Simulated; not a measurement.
## B_Al (+1) in a 72-atom cell of AlN (P6_3mc)

One charge state (+1) of a substitutional impurity in AlN (P6_3mc), run in a cell of 72 host atoms with 1 Al taken out and 1 B put in.

Main program and level: unnamed code; plane-wave PAW DFT, r2SCAN and HSE06; relaxation and single points of a defect supercell at fixed charge in a uniform background.

This is a report of a sequence of runs, with most program output left out.

**1. The structure**

The cell holds 72 atoms: 35 Al, 36 N and 1 B. Its edges and angles: a = 9.320 Å, b = 9.320 Å, c = 9.956 Å, α = 90.0°, β = 90.0°, γ = 120.0°. It derives from AlN (space group P6_3mc). Nearest the centre at fractional (0.444, 0.556, 0.500): B34 at 0.00 Å, N11 at 1.89 Å, N43 at 1.89 Å, N35 at 1.89 Å, N40 at 1.90 Å, Al9 at 3.07 Å, Al13 at 3.07 Å, Al41 at 3.07 Å. The cell carries charge +1.

Screening for the image-charge correction: ε∞ = (4.49, 4.49, 4.72), ε0 = (8.15, 8.15, 9.65), computed on the host (DFPT, PBEsol, on the r2SCAN cell), and a cell off the functional's own equilibrium shifts the ionic part.

The cell's shortest repeat is 9.3 Å.

The total moment is held at 1 μB.

**2. Relaxing the atoms, r2SCAN**

Random displacements of about 0.05 Å break the site symmetry at the start, so that the relaxation can reach a distorted minimum if there is one. Forces are taken at one point at (¼, ¼, ¼). The cell holds 1 electron fewer than the neutral one, with a uniform background that keeps it neutral on the whole. The electron count is odd, so at least one spin is unpaired; this run locks the moment at 1 μB.

Contents of qp1_M1.relax/input.yaml:

```yaml
crystal:
  lattice:
    - [3.10652185, 3.0e-08, 0.0]
    - [-1.55326095, 2.69032682, 0.0]
    - [0.0, 0.0, 4.97823886]
  atoms:
    - { symbol: Al, position: [0.666667, 0.333333, 0.499203] }
    - { symbol: Al, position: [0.333333, 0.666667, 0.999203] }
    - { symbol: "N", position: [0.666667, 0.333333, 0.880797] }
    - { symbol: "N", position: [0.333333, 0.666667, 0.380797] }
  supercell: [3, 3, 2]
  defects: [{ substitution: { at: 33, symbol: B } }]
total_charge: 1
basis:
  ecutwfc: 500
  xc_grid: 2
hamiltonian:
  xc: r2scan
  pseudopotentials: { kind: paw, paw: { folder: soft_1 } }
kpoints:
  mp_grid: { grid: [1, 1, 1], shift: [0.25, 0.25, 0.25] }
magnetization:
  spin_polarized: true
  initial_magnetization: 1
  spin_locking: { lock_magnetization: hard }
scf:
  occupations: { method: fixed }
  max_iter: 100
output:
  forces: true
  charged_corrections:
    epsilon: [4.49, 4.49, 4.72]
    static_epsilon: [8.15, 8.15, 9.65]
    defect_position: [0.444444, 0.555556, 0.499602]
relax:
  f_tol: 0.02
  max_steps: 60
  random_displacement: { amplitude: 0.05, seed: 2512 }
checkpoint:
  write: "../qp1_M1.relax.run"
  compress: false
  write_wavefunctions: true
  write_every: 100000
```

Run with:

```bash
dft run input.yaml --threads 8 --pin off --max-ram 18841MiB --backend cpu --events-out ev --progress --plain --runs-dir out
```

The job ended after 2 min (8 threads of Arm Neoverse V1, shared host; peak memory 2.7 GiB; 16 min of CPU time).

The steps of the relaxation:

```tsv
step	energy less that of the first step (eV)	largest force component (eV/Å)
1	0.0000	2.6922
2	-2.6238	1.6632
3	-3.5361	0.1468
4	-3.5411	0.1586
5	-3.5473	0.0435
6	-3.5475	0.0319
7	-3.5477	0.0060
```

The atoms that moved most (Å, from the sites as typed, ahead of the random displacement):

```tsv
atom	dx	dy	dz	length
N35	-0.175	0.101	0.075	0.216
N11	0.172	0.105	0.073	0.215
N43	-0.005	-0.197	0.073	0.210
N40	0.004	-0.001	-0.204	0.204
Al45	0.001	-0.018	-0.063	0.066
Al37	-0.015	0.009	-0.062	0.065
Al13	0.014	0.008	-0.061	0.063
Al41	0.000	-0.040	0.035	0.053
```

The largest force component ends at 0.0060 eV/Å, within the tolerance of 0.02 eV/Å. The energy fell by 3.55 eV, counted from the randomly displaced start.

Neighbours of B34 at the end:

```tsv
atom	distance (Å)
N40	1.671
N11	1.677
N35	1.678
N43	1.693
Al37	2.986
Al13	2.986
Al45	2.990
Al9	3.037
Al33	3.038
Al41	3.041
Al2	3.065
Al26	3.068
Al10	3.069
Al58	3.071
Al42	3.073
Al66	3.075
```

**3. Relaxation, HSE06**

A change of functional changes the forces, most of all where a carrier localises, so the structure is relaxed again under HSE06.

Contents of qp1_M1.hrelax/input.yaml:

```yaml
crystal:
  checkpoint: "../qp1_M1.relax.run"
  host: checkpoint
total_charge: 1
basis:
  ecutwfc: 420
  xc_grid: 2
hamiltonian:
  xc: hse06
  pseudopotentials: { kind: paw, paw: { folder: soft_1 } }
kpoints:
  mp_grid: { grid: [1, 1, 1], shift: [0.25, 0.25, 0.25] }
magnetization:
  spin_polarized: true
  initial_magnetization: 1
  spin_locking: { lock_magnetization: hard }
scf:
  occupations: { method: fixed }
  max_iter: 100
output:
  forces: true
  charged_corrections:
    epsilon: [4.49, 4.49, 4.72]
    static_epsilon: [8.15, 8.15, 9.65]
    defect_position: [0.444444, 0.555556, 0.499602]
relax:
  f_tol: 0.03
  max_steps: 40
  escape_saddle: false
checkpoint:
  write: "../qp1_M1.hrelax.run"
  compress: false
  write_wavefunctions: true
  write_every: 100000
```

Wall time 41 min (8 threads); peak memory 3.5 GiB; 5.2 h of CPU time.

Step by step:

```tsv
step	energy less that of the first step (eV)	largest force component (eV/Å)
1	0.0000	0.1774
2	-0.0045	0.1426
3	-0.0127	0.2749
4	-0.0174	0.2344
5	-0.0223	0.1546
6	-0.0325	0.2103
7	-0.0646	0.5831
8	-0.2692	1.4997
9	-0.5019	1.0518
10	0.1826	2.3600
11	-0.6756	0.3677
12	-0.6909	0.0522
13	-0.6902	0.1388
14	-0.6907	0.0324
15	-0.6909	0.0523
16	-0.6890	0.0536
17	-0.6914	0.0130
```

Relaxation steps 10, 13, 14, 16 were tried and not accepted.

The atoms that moved most (Å):

```tsv
atom	dx	dy	dz	length
B34	0.002	0.007	-0.497	0.497
N40	-0.002	0.000	0.483	0.483
Al45	0.000	0.077	0.088	0.117
Al37	0.066	-0.038	0.087	0.116
Al13	-0.064	-0.038	0.085	0.113
N43	0.000	-0.055	-0.051	0.075
Al41	0.000	0.017	-0.072	0.074
N35	-0.045	0.025	-0.053	0.074
```

The largest force component ends at 0.0130 eV/Å, within the tolerance of 0.03 eV/Å. The energy fell by 0.69 eV.

Neighbours of B34 at the end:

```tsv
atom	distance (Å)
N35	1.542
N43	1.545
N11	1.545
N40	2.651
N36	2.656
Al9	2.711
Al41	2.712
Al33	2.712
```

**4. Single point**

This run also reports how far each state near the gap is spread, and the spin density at the nuclei.

Contents of qp1_M1.hyb/input.yaml:

```yaml
crystal:
  checkpoint: "../qp1_M1.hrelax.run"
  host: checkpoint
total_charge: 1
basis:
  ecutwfc: 420
  xc_grid: 2
hamiltonian:
  xc: hse06
  pseudopotentials: { kind: paw, paw: { folder: soft_1 } }
kpoints:
  mp_grid: { grid: [1, 1, 1], shift: [0.25, 0.25, 0.25] }
magnetization:
  spin_polarized: true
  initial_magnetization: 1
  spin_locking: { lock_magnetization: hard }
scf:
  occupations: { method: fixed }
  max_iter: 100
output:
  forces: true
  charged_corrections:
    epsilon: [4.49, 4.49, 4.72]
    static_epsilon: [8.15, 8.15, 9.65]
    defect_position: [0.444444, 0.555556, 0.499602]
  eigenvalues: true
  eigenstates: { localisation: true }
  populations: true
  efg: {}
  write_density: true
  write_potential: true
  volumetric_format: npy
checkpoint:
  read: "../qp1_M1.hrelax.run"
  write: "../qp1_M1.hyb.run"
  compress: false
  write_wavefunctions: false
  write_every: 100000
```

Run time: 2 min. Hardware: 8 threads; peak memory 2.8 GiB; 15 min of CPU time.

States next to the filling edge at the first k-point, on the run's own zero (eigenstates.tsv). The participation number counts the atoms that a state is spread over, of 72; bands count from 0.

```tsv
spin	band	energy (eV)	occupation	participation	largest share on	share
down	137	5.551	1.00	41.6	N15	0.04
down	138	5.583	1.00	39.5	N39	0.06
down	139	5.630	1.00	42.0	N36	0.05
down	140	5.756	1.00	43.8	N7	0.04
down	141	5.815	1.00	37.2	N27	0.04
down	142	5.912	1.00	38.1	N51	0.05
down	143	8.350	0.00	2.6	N40	0.62
down	144	12.305	0.00	17.1	B34	0.21
down	145	12.588	0.00	34.4	B34	0.06
down	146	12.853	0.00	66.0	Al41	0.03
down	147	12.975	0.00	62.5	N51	0.03
up	138	5.539	1.00	42.2	N55	0.05
up	139	5.554	1.00	42.5	N39	0.05
up	140	5.730	1.00	42.0	N47	0.04
up	141	5.750	1.00	40.4	N15	0.05
up	142	5.803	1.00	36.7	N27	0.05
up	143	5.914	1.00	42.2	N51	0.04
up	144	12.252	0.00	13.5	B34	0.25
up	145	12.573	0.00	34.4	B34	0.06
up	146	12.844	0.00	65.8	Al41	0.03
up	147	12.957	0.00	62.8	N51	0.03
up	148	13.094	0.00	66.1	Al18	0.02
```

Under HSE06 at one point at (¼, ¼, ¼), the highest filled state is spin up, spread over 42 of 72 atoms, and the lowest empty one, 2.44 eV above it, is spin down, spread over 3 of 72 atoms.

Valence electrons by atom (Löwdin), nearest atoms first, with the excess over far atoms of the same element, which can also hold differences between inequivalent host sites (the log counts sites from 0):

```tsv
atom	distance from the centre (Å)	electrons	excess
B34	0.47	2.592	-
N43	1.64	5.798	-0.238
N35	1.64	5.796	-0.240
N11	1.64	5.797	-0.238
N40	2.18	5.714	-0.322
Al42	3.06	1.876	-0.004
Al10	3.07	1.876	-0.003
Al66	3.07	1.876	-0.003
```

The largest moments in the atoms' spheres: N40 0.56, N15 0.04, N47 0.04, N39 0.04, N35 0.01, N11 0.01 μB.

Isotropic hyperfine couplings from the contact spin densities (Fermi contact term with core polarisation, no dipolar part), the largest:

```tsv
atom	isotope	distance from the centre (Å)	contact spin density (e/Å³)	A (MHz)
Al13	27Al	3.12	-0.167	-28.8
Al45	27Al	3.12	-0.166	-28.7
Al37	27Al	3.12	-0.164	-28.4
N40	14N	2.18	0.485	23.2
Al38	27Al	4.94	0.0341	5.9
N39	14N	4.76	0.0790	3.8
N47	14N	4.76	0.0744	3.6
N15	14N	4.76	0.0743	3.6
Al6	27Al	5.86	-0.0114	-2.0
Al70	27Al	5.86	-0.0104	-1.8
```

Spin density in the ac plane at fractional y = 0.556, through the centre, with atoms of Al and N and B within 0.45 Å of it.

Values in units of 1e-1 e/Å³, 13 rows by 16 columns, each cell a mean:
```
0.0 0.0 0.0 0.0 0.0 0.0 0.0 0.0 0.0 0.0 0.0 0.0 0.0 0.0 0.0 0.0
0.0 0.0 0.0 0.0 0.0 0.0 0.1 0.1 0.0 0.0 0.0 0.0 0.0 0.0 0.0 0.0
0.0 0.0 0.0 0.0 0.0 0.1 1.7 3.3 0.7 0.0 0.0 0.0 0.0 0.0 0.0 0.0
0.0 0.0 0.0 0.0 0.0 0.0 2.4 6.7 0.5 0.0 0.0 0.0 0.0 0.0 0.0 0.0
0.0 0.0 0.0 0.0 0.0 0.2 2.1 4.2 0.8 0.0 0.0 0.0 0.0 0.0 0.0 0.0
0.0 0.0 0.0 0.0 0.0 0.0 0.1 0.2 0.1 0.0 0.0 0.0 0.0 0.0 0.0 0.0
0.0 0.0 0.0 0.0 0.0 0.0 0.0 0.0 0.0 0.0 0.0 0.0 0.0 0.0 0.0 0.0
0.0 0.0 0.0 0.0 0.0 0.0 0.0 0.0 0.0 0.0 0.0 0.0 0.0 0.0 0.0 0.0
0.0 0.0 0.0 0.0 0.0 0.0 0.0 0.0 0.0 0.0 0.0 0.0 0.0 0.0 0.0 0.0
0.0 0.0 0.0 0.0 0.0 0.0 0.0 0.0 0.0 0.0 0.0 0.0 0.0 0.0 0.0 0.0
0.0 0.0 0.0 0.0 0.0 0.0 0.0 0.0 0.0 0.0 0.0 0.0 0.0 0.0 0.0 0.0
0.0 0.0 0.0 0.0 0.0 0.0 0.0 0.0 0.0 0.0 0.0 0.0 0.0 0.0 0.0 0.0
0.0 0.0 0.0 0.0 0.0 0.0 0.0 0.0 0.0 0.0 0.0 0.0 0.0 0.0 0.0 0.0
```
Columns run along a (9.3 Å), rows up along c (10.0 Å). Atoms in or near the plane, at fractional coordinates: Al at (0.12, 0.50), N at (0.11, 0.19), Al at (0.11, 0.00), N at (0.11, 0.69), B at (0.44, 0.45), N at (0.44, 0.19), Al at (0.44, 0.00), N at (0.44, 0.72), Al at (0.77, 0.50), N at (0.78, 0.19), Al at (0.78, 0.00), N at (0.78, 0.69).

Valence density in the ac plane at fractional y = 0.556, through the centre, with atoms of Al and N and B within 0.45 Å of it. It is the smooth field of the valence electrons, not physical close to the nuclei.

Ten even steps from '0' (0.1 e/Å³) to '9' (3.4 e/Å³), each cell a mean:
```
00000011100000011100000111
00000011100000011100000111
00000000000000000000000000
00000000000000000000000000
00000000001110000000000000
01232100014653100012321000
14785100027995100026862000
14996200014653100038983000
02563100000110000014641000
00111000000000000001110000
00000000000000000000000000
00000000000000000000000000
00000011211112211100000111
00000011221112221100000111
00000001110000110000000000
00000000000000000000000000
00000000000000000000000000
01332100001221000012321000
14885200015873100137972100
14996200026994100038983000
02453100013652000014541000
00111000001211000001110000
00000000000000000000000000
00000000000000000000000000
```
Columns run along a (9.3 Å), rows up along c (10.0 Å). Atoms in or near the plane, at fractional coordinates: Al at (0.12, 0.50), N at (0.11, 0.19), Al at (0.11, 0.00), N at (0.11, 0.69), B at (0.44, 0.45), N at (0.44, 0.19), Al at (0.44, 0.00), N at (0.44, 0.72), Al at (0.77, 0.50), N at (0.78, 0.19), Al at (0.78, 0.00), N at (0.78, 0.69).

Electrostatic potential energy in the ac plane at fractional y = 0.556, through the centre, with atoms of Al and N and B within 0.45 Å of it. With pseudopotentials it is smooth inside the atoms' cores, unlike the true potential.

Values in eV, 13 rows by 16 columns, each cell a mean:
```
  1  -1  -2   3   9   5  -2   1  -2   8   8  -2   0  -3   6   9
  9   6   7   9  10  10   7   5   8  10  10   8   6   8  10  10
  7   9   9   7   3   6   3  -2   6   4   4   8   9   9   5   2
  3 -23 -21   3   2   5 -21 -34  -5   3   3  -4 -27 -11   3   0
  7 -17 -15   8   9  10   3  -4   8  10   9   0 -21  -6   9   9
  4  -2  -2   3  10  11   9   7  10  11   9  -1  -1  -1   8  10
 -2   5   5  -2   8   7 -14 -25  -1   8   6  -3  10  -2   5   9
  7  -1  -2   6   8   6 -13 -24  -2   7   9   2  -2   1   9  10
  9  10  10   9   7   8   8   7   8   7   8   9  10  10   8   7
  5  -5  -3   5  -2   3   2  -3   5  -1   1   4  -7   1   3  -1
  4 -30 -28   4   4   6 -20 -34  -4   5   6  -7 -34 -15   7   6
  8  -3  -2   8  10   9   0  -6   6  10  10   5  -5   2   9  10
 -2   3   2   0   9   3  -1   4  -3   8   7  -3   6  -2   4   9
```
Columns run along a (9.3 Å; values clipped at the 3rd and 97th percentile), rows up along c (10.0 Å). Atoms in or near the plane, at fractional coordinates: Al at (0.12, 0.50), N at (0.11, 0.19), Al at (0.11, 0.00), N at (0.11, 0.69), B at (0.44, 0.45), N at (0.44, 0.19), Al at (0.44, 0.00), N at (0.44, 0.72), Al at (0.77, 0.50), N at (0.78, 0.19), Al at (0.78, 0.00), N at (0.78, 0.69).

**5. Summary of results**

| Quantity | Value |
| --- | --- |
| charge | +1 |
| total moment | 1.00 μB, locked in the input |
| energy gained in the first finished relaxation of this state as set up | 3.55 eV, from the randomly displaced start |
| largest displacement from the ideal sites (HSE06) | 0.48 Å, counted against the far atoms |
| neighbours of B34 (HSE06) | N 1.54, N 1.54, N 1.54, N 2.65, N 2.66, Al 2.71, Al 2.71, Al 2.71 Å |
| move of B34 off its site | 0.48 Å |
| highest filled state at the first k-point | spin up, spread over 42 of 72 atoms |
| lowest empty state at the first k-point | 2.44 eV above it, spin down, spread over 3 of 72 atoms |
| largest moment in an atom's sphere | 0.56 μB on N40, 2.2 Å from the centre |
| largest contact hyperfine coupling | -29 MHz (27Al, Al13) |

In words: At charge +1 the cell relaxes by 3.55 eV from its start (a figure that depends in part on that start) in its first finished relaxation; after the last one (HSE06) atoms stand up to 0.48 Å from the ideal sites; at the first k-point the highest filled state is spread over 42 of 72 atoms and the lowest empty one lies 2.44 eV above it. The energy fell by 3.548 eV from the randomly displaced start; against the sites as typed, N35 ends farthest off, by 0.22 Å. Under HSE06, from the first step to the last the energy fell by 0.691 eV, and the largest move was 0.50 Å (B34). Keep in mind: one k-point off the zone centre stands for the whole zone.

[Logs are printed without paths, hosts, clocks, repeated set-up lines and the standing remarks that a program may print on its own settings, such as how far it seeks lower states.]

[Hosts, paths, dates, database ids (printed as entryN), source tags and the programs' standing remarks are cut or masked in the printed files.]

[A defect's name tells the site on which it was built; relaxed atoms can leave that site.]

[For some hosts the program warned that the k-mesh of the response run may be too coarse for force constants and the static dielectric constant; such warnings are not shown here.]
